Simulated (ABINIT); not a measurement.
# KMgF3 (Pm-3m): G0W0 in ABINIT against the plane-wave cutoff, part 2 of 2

Aim: move the plane-wave cutoff of a G0W0 run on KMgF3 (Pm-3m) over a wide range.

ABINIT 10.8.3; PBE and many-body steps on it, plane waves. Known limits of the many-body steps: not at the basis limit; coarse k mesh.

So far. Step 5 (Empty states on the mesh, 2×2×2 mesh, 50 bands): On this mesh the gap is 7.354 eV. Step 6 (Screening, 2×2×2 mesh, 46 bands, screening to 106.1 eV): Local fields lower ε∞ by 6 %. On a Γ-centred mesh this coarse the value itself is usually too large, while a short band sum pulls it down.

### Step 8. Screening, 2×2×2 mesh, 46 bands, screening to 106.1 eV

This step: RPA screening on PBE, plane waves, norm-conserving pseudopotentials.

The input, run.abi:

```
acell 3*1.0 Angstrom
rprim 
  3.985900000000 0.000000000000 0.000000000000
  0.000000000000 3.985900000000 0.000000000000
  0.000000000000 0.000000000000 3.985900000000
ntypat 3
znucl 19 12 9
natom 5
typat 1 2 3 3 3
xred 
  0.500000000000 0.500000000000 0.500000000000
  0.000000000000 0.000000000000 0.000000000000
  0.500000000000 0.000000000000 0.000000000000
  0.000000000000 0.500000000000 0.000000000000
  0.000000000000 0.000000000000 0.500000000000
pp_dirpath "pseudos"
pseudos "K.upf, Mg.upf, F.upf"
ecut 30
ngkpt 2 2 2
nshiftk 1
shiftk 0 0 0
kptopt 1
chksymbreak 0
istwfk *1
occopt 1
irdwfk 1
optdriver 3
nband 46
ecuteps 3.9
inclvkb 2
awtr 1
symchi 1
indata_prefix "in"
outdata_prefix "out"
tmpdata_prefix "tmp"
```

The run is started by

```console
$ OMP_NUM_THREADS=1 mpirun -n 4 abinit run.abi > log
```

Numbers of over 12 decimals in the logs are rounded to 6 here.

The log of the run:

```text
.Version 10.8.3 of ABINIT. v10.8.2 released Aug 2026.

 Symmetries : space group Pm -3 m (#221); Bravais cP (primitive cubic)
[... echo of the input left out ...]
== DATASET  1 ==================================================================
-   mpi_nproc: 4, omp_nthreads: 1 (-1 if OMP is not activated)

--- !DatasetInfo
iteration_state: {dtset: 1, }
dimensions: {natom: 5, nkpt: 4, mband: 46, nsppol: 1, nspinor: 1, nspden: 1, mpw: 3407, }
cutoff_energies: {ecut:  30.0, pawecutdg:  -1.0, }
electrons: {nelect:   4.00000000E+01, charge:   0.00000000E+00, occopt:   1.00000000E+00, tsmear:   1.00000000E-02, }

 SCREENING: Calculation of the susceptibility and dielectric matrices

 Based on a program developped by R.W. Godby, V. Olevano, G. Onida, and L. Reining.
 Incorporated in ABINIT by V. Olevano, G.-M. Rignanese, and M. Torrent.
.Using double precision arithmetic ; gwpc =  8

[... cell and pseudopotentials left out ...]
--------------------------------------------------------------------------------

 ==== K-mesh for the wavefunctions ====
 Number of points in the irreducible wedge :     4
[... list of points left out ...]
 Together with 48 symmetry operations and time-reversal symmetry
 yields     8 points in the full Brillouin Zone.

 ==== Q-mesh for the screening function ====
 Number of points in the irreducible wedge :     4
[... list of points left out ...]
 Together with 48 symmetry operations and time-reversal symmetry
 yields     8 points in the full Brillouin Zone.

 setmesh: FFT mesh size selected  =    25x   25x   25
          total number of points  =        15625

 vcoul_init : cutoff-mode = AUXILIARY_FUNCTION
 q-points for optical limit:   1
     1)      0.000010    0.000020    0.000030

- screening: taking advantage of time-reversal symmetry
- Maximum band index for partially occupied states nbvw = 20
- Remaining bands to be divided among processors   nbcw = 26
- Number of bands treated by each node ~6

 Number of electrons calculated from density =   40.0000; Expected =   40.0000
 average of density, n =  0.093602
 r_s =    1.3663
 omega_plasma =   29.5119 [eV]

 calculating chi0 at frequencies [eV] :
  1    0.000000E+00    0.000000E+00
  2    0.000000E+00    2.951194E+01

--------------------------------------------------------------------------------
  q-point number  1        q = ( 0.000000, 0.000000, 0.000000) [r.l.u.]
--------------------------------------------------------------------------------
[... chi0 elements left out ...]
 For q-point:  0.000010 0.000020 0.000030
  dielectric constant =   1.9771
  dielectric constant without local fields =   2.0992

  Average fulfillment of the sum rule on Im[epsilon] for q-point    1 :     21.75  [%]
[... wings left out ...]
  q-point number  2        q = ( 0.500000, 0.000000, 0.000000) [r.l.u.]
--------------------------------------------------------------------------------
[... chi0 elements left out ...]
  Average fulfillment of the sum rule on Im[epsilon] for q-point    2 :     29.82  [%]

 [... 2 further q-points ...]
```

It took 4.6 s on 4 MPI ranks of Arm Neoverse V1, shared host; peak memory 0.41 GiB.

This step gave:

- ε∞ with local fields, on this mesh, along the program's q direction: 1.977
- the same without local fields: 2.099
- plasma frequency: 29.51 eV
- plane waves in the screening matrix: 171

### Step 9. 30 Ha

The self-energy is evaluated for the states that the input lists, and the levels follow from it, in one-shot runs by the linearised quasiparticle equation.

This step: G0W0 on PBE, plane waves, norm-conserving pseudopotentials.

Changes to run.abi since step 8:

```diff
@@ -26,8 +26,17 @@
 irdwfk 1
-optdriver 3
+optdriver 4
 nband 46
+gwcalctyp 0
+ecutsigx 30
+symsigma 1
+nkptgw 2
+kptgw 
+  0.5000000000 0.5000000000 0.5000000000
+  0.0000000000 0.0000000000 0.0000000000
+bdgw 
+  18 23
+  18 23
 ecuteps 3.9
-inclvkb 2
-awtr 1
-symchi 1
+irdscr 1
+ppmodel 1
 indata_prefix "in"
```

The log of the run:

```text
.Version 10.8.3 of ABINIT. v10.8.2 released Aug 2026.

 Symmetries : space group Pm -3 m (#221); Bravais cP (primitive cubic)
[... echo of the input left out ...]
== DATASET  1 ==================================================================
-   mpi_nproc: 4, omp_nthreads: 1 (-1 if OMP is not activated)

--- !DatasetInfo
iteration_state: {dtset: 1, }
dimensions: {natom: 5, nkpt: 4, mband: 46, nsppol: 1, nspinor: 1, nspden: 1, mpw: 3407, }
cutoff_energies: {ecut:  30.0, pawecutdg:  -1.0, }
electrons: {nelect:   4.00000000E+01, charge:   0.00000000E+00, occopt:   1.00000000E+00, tsmear:   1.00000000E-02, }

 SIGMA: Calculation of the GW corrections

 Based on a program developped by R.W. Godby, V. Olevano, G. Onida, and L. Reining.
 Incorporated in ABINIT by V. Olevano, G.-M. Rignanese, and M. Torrent.
.Using double precision arithmetic ; gwpc =  8

[... cell and pseudopotentials left out ...]
--------------------------------------------------------------------------------

 ==== K-mesh for the wavefunctions ====
 Number of points in the irreducible wedge :     4
[... list of points left out ...]
 Together with 48 symmetry operations and time-reversal symmetry
 yields     8 points in the full Brillouin Zone.

 ==== Q-mesh for screening function ====
 Number of points in the irreducible wedge :     4
[... list of points left out ...]
 Together with 48 symmetry operations and time-reversal symmetry
 yields     8 points in the full Brillouin Zone.

 vcoul_init : cutoff-mode = AUXILIARY_FUNCTION
 q-points for optical limit:   1
     1)      0.000010    0.000020    0.000030
 setmesh: FFT mesh size selected  =    40x   40x   40
          total number of points  =        64000

 Number of electrons calculated from density =   40.0000; Expected =   40.0000
[...]
number of omega for Sigma on real axis              0
 max omega for Sigma on real axis  [eV]           0.00
 zcut for avoiding poles [eV]                     0.10

 EPSILON^-1 parameters (SCR file):
 dimension of the eps^-1 matrix on file            171
 dimension of the eps^-1 matrix used               171
 number of plane-waves for wavefunctions          3407
 number of bands                                    46
 number of q-points in IBZ                           4
 number of frequencies                               2
 number of real frequencies                          1
 number of imag frequencies                          1

 matrix elements of self-energy operator (all in [eV])

 Perturbative Calculation

--- !SelfEnergy_ee
iteration_state: {dtset: 1, }
kpoint     : [   0.500,    0.500,    0.500, ]
spin       : 1
KS_gap     :   10.501
QP_gap     :   15.482
Delta_QP_KS:    4.981
data: !SigmaeeData |
     Band     E0 <VxcDFT>   SigX SigC(E0)      Z dSigC/dE  Sig(E)    E-E0       E
       18   0.821 -22.980 -30.319   5.018   0.827  -0.210 -24.899  -1.919  -1.098
       19   0.821 -22.980 -30.319   5.018   0.827  -0.210 -24.899  -1.919  -1.098
       20   0.821 -22.980 -30.319   5.018   0.827  -0.210 -24.899  -1.919  -1.098
[...]
--- !SelfEnergy_ee
iteration_state: {dtset: 1, }
kpoint     : [   0.000,    0.000,    0.000, ]
spin       : 1
KS_gap     :    7.683
QP_gap     :   11.716
Delta_QP_KS:    4.033
data: !SigmaeeData |
     Band     E0 <VxcDFT>   SigX SigC(E0)      Z dSigC/dE  Sig(E)    E-E0       E
[...]
22  10.946 -10.102  -4.675  -2.241   0.904  -0.106  -7.222   2.880  13.825
       23  10.946 -10.102  -4.675  -2.241   0.904  -0.106  -7.222   2.880  13.825

== END DATASET(S) ==============================================================
================================================================================

 -outvars: echo values of variables after computation  --------
           etotal      0.0000000000E+00
            nband          46
             nkpt           4
          spgroup         221
 [... the other variables as echoed above ...]

 Calculation completed.
```

The job ended after 4.1 s (4 MPI ranks; peak memory 0.55 GiB; 16 s of CPU time).

Numbers from this step:

* G0W0 gap on the points computed: 11.35 eV
* starting gap on the mesh: 7.351 eV
* k of the valence top: 0.5, 0.5, 0.5
* k of the conduction bottom: 0, 0, 0
* Z at the valence top: 0.827
* Z at the conduction bottom: 0.901
* least direct G0W0 gap on the computed points: 11.72 eV

The gap on the mesh goes from 7.35 eV to 11.35 eV, a correction of +4.00 eV.

### Step 10. Screening, 2×2×2 mesh, 46 bands, screening to 106.1 eV

This step: RPA screening on PBE, plane waves, norm-conserving pseudopotentials.

Changes to run.abi since step 9:

```diff
@@ -17,3 +17,3 @@
 pseudos "K.upf, Mg.upf, F.upf"
-ecut 30
+ecut 38
 ngkpt 2 2 2
@@ -26,17 +26,8 @@
 irdwfk 1
-optdriver 4
+optdriver 3
 nband 46
-gwcalctyp 0
-ecutsigx 30
-symsigma 1
-nkptgw 2
-kptgw 
-  0.5000000000 0.5000000000 0.5000000000
-  0.0000000000 0.0000000000 0.0000000000
-bdgw 
-  18 23
-  18 23
 ecuteps 3.9
-irdscr 1
-ppmodel 1
+inclvkb 2
+awtr 1
+symchi 1
 indata_prefix "in"
```

The log of the run:

```text
.Version 10.8.3 of ABINIT. v10.8.2 released Aug 2026.

 Symmetries : space group Pm -3 m (#221); Bravais cP (primitive cubic)
[... echo of the input left out ...]
== DATASET  1 ==================================================================
-   mpi_nproc: 4, omp_nthreads: 1 (-1 if OMP is not activated)

--- !DatasetInfo
iteration_state: {dtset: 1, }
dimensions: {natom: 5, nkpt: 4, mband: 46, nsppol: 1, nspinor: 1, nspden: 1, mpw: 4801, }
cutoff_energies: {ecut:  38.0, pawecutdg:  -1.0, }
[...]
--------------------------------------------------------------------------------
[... chi0 elements left out ...]
 For q-point:  0.000010 0.000020 0.000030
  dielectric constant =   1.9779
  dielectric constant without local fields =   2.0999

  Average fulfillment of the sum rule on Im[epsilon] for q-point    1 :     21.73  [%]
[... wings left out ...]
  q-point number  2        q = ( 0.500000, 0.000000, 0.000000) [r.l.u.]
--------------------------------------------------------------------------------
[... chi0 elements left out ...]
  Average fulfillment of the sum rule on Im[epsilon] for q-point    2 :     29.78  [%]

 [... 2 further q-points ...]
```

Wall time 5.5 s (4 MPI ranks); peak memory 0.47 GiB.

This step gave:

- ε∞ with local fields, on this mesh, along the program's q direction: 1.978
- the same without local fields: 2.100
- plasma frequency: 29.51 eV
- plane waves in the screening matrix: 171

### Step 11. 38 Ha

This step: G0W0 on PBE, plane waves, norm-conserving pseudopotentials.

Changes to run.abi since step 10:

```diff
@@ -26,8 +26,17 @@
 irdwfk 1
-optdriver 3
+optdriver 4
 nband 46
+gwcalctyp 0
+ecutsigx 38
+symsigma 1
+nkptgw 2
+kptgw 
+  0.5000000000 0.5000000000 0.5000000000
+  0.0000000000 0.0000000000 0.0000000000
+bdgw 
+  18 23
+  18 23
 ecuteps 3.9
-inclvkb 2
-awtr 1
-symchi 1
+irdscr 1
+ppmodel 1
 indata_prefix "in"
```

The log of the run:

```text
.Version 10.8.3 of ABINIT. v10.8.2 released Aug 2026.

 Symmetries : space group Pm -3 m (#221); Bravais cP (primitive cubic)
[... echo of the input left out ...]
== DATASET  1 ==================================================================
-   mpi_nproc: 4, omp_nthreads: 1 (-1 if OMP is not activated)

--- !DatasetInfo
iteration_state: {dtset: 1, }
dimensions: {natom: 5, nkpt: 4, mband: 46, nsppol: 1, nspinor: 1, nspden: 1, mpw: 4801, }
cutoff_energies: {ecut:  38.0, pawecutdg:  -1.0, }
[...]
Band     E0 <VxcDFT>   SigX SigC(E0)      Z dSigC/dE  Sig(E)    E-E0       E
[...]
22  10.942 -10.106  -4.678  -2.241   0.904  -0.107  -7.226   2.880  13.822
       23  10.942 -10.106  -4.678  -2.241   0.904  -0.107  -7.226   2.880  13.822

== END DATASET(S) ==============================================================
================================================================================

 -outvars: echo values of variables after computation  --------
           etotal      0.0000000000E+00
            nband          46
             nkpt           4
          spgroup         221
 [... the other variables as echoed above ...]

 Calculation completed.
```

The job ended after 4.5 s (4 MPI ranks; peak memory 0.62 GiB).

This step gave:

```yaml
g0w0_gap_on_the_points_computed: 11.37 eV
starting_gap_on_the_mesh: 7.353 eV
k_of_the_valence_top: 0.5, 0.5, 0.5
k_of_the_conduction_bottom: 0, 0, 0
least_direct_g0w0_gap_on_the_computed_points: 11.73 eV
```

Against the run before, the gap moves by +0.016 eV.

### Step 12. Screening, 2×2×2 mesh, 46 bands, screening to 106.1 eV

This step: RPA screening on PBE, plane waves, norm-conserving pseudopotentials.

Changes to run.abi since step 11:

```diff
@@ -17,3 +17,3 @@
 pseudos "K.upf, Mg.upf, F.upf"
-ecut 38
+ecut 48
 ngkpt 2 2 2
@@ -26,17 +26,8 @@
 irdwfk 1
-optdriver 4
+optdriver 3
 nband 46
-gwcalctyp 0
-ecutsigx 38
-symsigma 1
-nkptgw 2
-kptgw 
-  0.5000000000 0.5000000000 0.5000000000
-  0.0000000000 0.0000000000 0.0000000000
-bdgw 
-  18 23
-  18 23
 ecuteps 3.9
-irdscr 1
-ppmodel 1
+inclvkb 2
+awtr 1
+symchi 1
 indata_prefix "in"
```

The log of the run:

```text
.Version 10.8.3 of ABINIT. v10.8.2 released Aug 2026.

 Symmetries : space group Pm -3 m (#221); Bravais cP (primitive cubic)
[... echo of the input left out ...]
== DATASET  1 ==================================================================
-   mpi_nproc: 4, omp_nthreads: 1 (-1 if OMP is not activated)

--- !DatasetInfo
iteration_state: {dtset: 1, }
dimensions: {natom: 5, nkpt: 4, mband: 46, nsppol: 1, nspinor: 1, nspden: 1, mpw: 6816, }
cutoff_energies: {ecut:  48.0, pawecutdg:  -1.0, }
[...]
--------------------------------------------------------------------------------
[... chi0 elements left out ...]
 For q-point:  0.000010 0.000020 0.000030
  dielectric constant =   1.9778
  dielectric constant without local fields =   2.0998

  Average fulfillment of the sum rule on Im[epsilon] for q-point    1 :     21.73  [%]
[... wings left out ...]
  q-point number  2        q = ( 0.500000, 0.000000, 0.000000) [r.l.u.]
--------------------------------------------------------------------------------
[... chi0 elements left out ...]
  Average fulfillment of the sum rule on Im[epsilon] for q-point    2 :     29.78  [%]

 [... 2 further q-points ...]
```

The job ended after 6.5 s (4 MPI ranks; peak memory 0.78 GiB).

This step gave:

```
ε∞ with local fields, on this mesh, along the program's q direction : 1.978
the same without local fields                                       : 2.100
plasma frequency                                                    : 29.51 eV
plane waves in the screening matrix                                 : 171
```

### Step 13. 48 Ha

This step: G0W0 on PBE, plane waves, norm-conserving pseudopotentials.

Changes to run.abi since step 12:

```diff
@@ -26,8 +26,17 @@
 irdwfk 1
-optdriver 3
+optdriver 4
 nband 46
+gwcalctyp 0
+ecutsigx 48
+symsigma 1
+nkptgw 2
+kptgw 
+  0.5000000000 0.5000000000 0.5000000000
+  0.0000000000 0.0000000000 0.0000000000
+bdgw 
+  18 23
+  18 23
 ecuteps 3.9
-inclvkb 2
-awtr 1
-symchi 1
+irdscr 1
+ppmodel 1
 indata_prefix "in"
```

The log of the run:

```text
.Version 10.8.3 of ABINIT. v10.8.2 released Aug 2026.

 Symmetries : space group Pm -3 m (#221); Bravais cP (primitive cubic)
[... echo of the input left out ...]
== DATASET  1 ==================================================================
-   mpi_nproc: 4, omp_nthreads: 1 (-1 if OMP is not activated)

--- !DatasetInfo
iteration_state: {dtset: 1, }
dimensions: {natom: 5, nkpt: 4, mband: 46, nsppol: 1, nspinor: 1, nspden: 1, mpw: 6816, }
cutoff_energies: {ecut:  48.0, pawecutdg:  -1.0, }
[...]
Band     E0 <VxcDFT>   SigX SigC(E0)      Z dSigC/dE  Sig(E)    E-E0       E
[...]
22  10.942 -10.107  -4.678  -2.241   0.904  -0.107  -7.227   2.880  13.822
       23  10.942 -10.107  -4.678  -2.241   0.904  -0.107  -7.227   2.880  13.822

== END DATASET(S) ==============================================================
================================================================================

 -outvars: echo values of variables after computation  --------
           etotal      0.0000000000E+00
            nband          46
             nkpt           4
          spgroup         221
 [... the other variables as echoed above ...]

 Calculation completed.
```

Elapsed: 5 s, on 4 MPI ranks; peak memory 0.6 GiB; 19 s of CPU time.

Numbers from this step:

```yaml
g0w0_gap_on_the_points_computed: 11.37 eV
starting_gap_on_the_mesh: 7.354 eV
k_of_the_valence_top: 0.5, 0.5, 0.5
k_of_the_conduction_bottom: 0, 0, 0
least_direct_g0w0_gap_on_the_computed_points: 11.73 eV
```

Against the run before, the gap moves by +0.004 eV.

### Step 14. Side by side

Times are wall times on 4 MPI ranks of Arm Neoverse V1, shared host, good to a factor of about two. A run's time includes the screening step that it read.

| run | mesh | bands | screening cutoff (eV) | DFT gap (eV) | gap on the mesh (eV) | direct (eV) | ε∞ used | time |
| --- | --- | --- | --- | --- | --- | --- | --- | --- |
| 23 Ha | 2×2×2 | 46 | 106.1 | 7.237 | 11.217 | 11.542 | 2.00 | 8.2 s |
| 30 Ha | 2×2×2 | 46 | 106.1 | 7.351 | 11.351 | 11.716 | 1.98 | 8.6 s |
| 38 Ha | 2×2×2 | 46 | 106.1 | 7.353 | 11.367 | 11.726 | 1.98 | 10 s |
| 48 Ha | 2×2×2 | 46 | 106.1 | 7.354 | 11.371 | 11.731 | 1.98 | 12 s |

### Step 15. What came out

| Quantity | Value |
| --- | --- |
| 23 Ha | 11.217 eV |
| 30 Ha | 11.351 eV |
| 38 Ha | 11.367 eV |
| 48 Ha | 11.371 eV |
| known limits | not at the basis limit; coarse k mesh |

What this shows: The setting moved: plane-wave cutoff. From 23 Ha to 48 Ha the gap moves by +0.15 eV. It holds to 0.03 eV from 30 Ha on. Bands and screening cutoff are coupled, so a series along one setting does not show full convergence. Bands and cutoff are finite, so the gap is not at the basis limit. The miss can reach some tenths of an eV and take either sign; the mesh is an error of its own. In the G0W0 runs levels were corrected at 2 k points alone, so a gap called «on the mesh» is the least over those, and an edge elsewhere would be missed. The 2×2×2 mesh is coarse for this cell, which bears on the long-range parts of exchange and screening. This is the ideal cubic cell; many perovskites, halides above all, are cubic only on average, and local tilts or off-centring can widen the gap.

[Paths, hosts, dates, memory and timing lines, banners, echoed tables and standing remarks are left out of the program output.]

[Logs are printed without paths, hosts, clocks, repeated set-up lines and the standing remarks that a program may print on its own settings, such as how far it seeks lower states.]

[Runs of the session that timed out or met a known fault of the program may be left out.]

[Hosts, paths, dates, database ids (printed as entryN), source tags and the programs' standing remarks are cut or masked in the printed files.]

[G0W0 gaps are taken among the corrected bands and points alone; a level outside them can change the order at an edge.]

[Where the unnamed code stands beside ABINIT at settings called matched, ABINIT's density can come from a denser mesh and the files from another edition; pairs whose starting gaps differed by over 0.03 eV were left out, so agreement reads better than it is.]
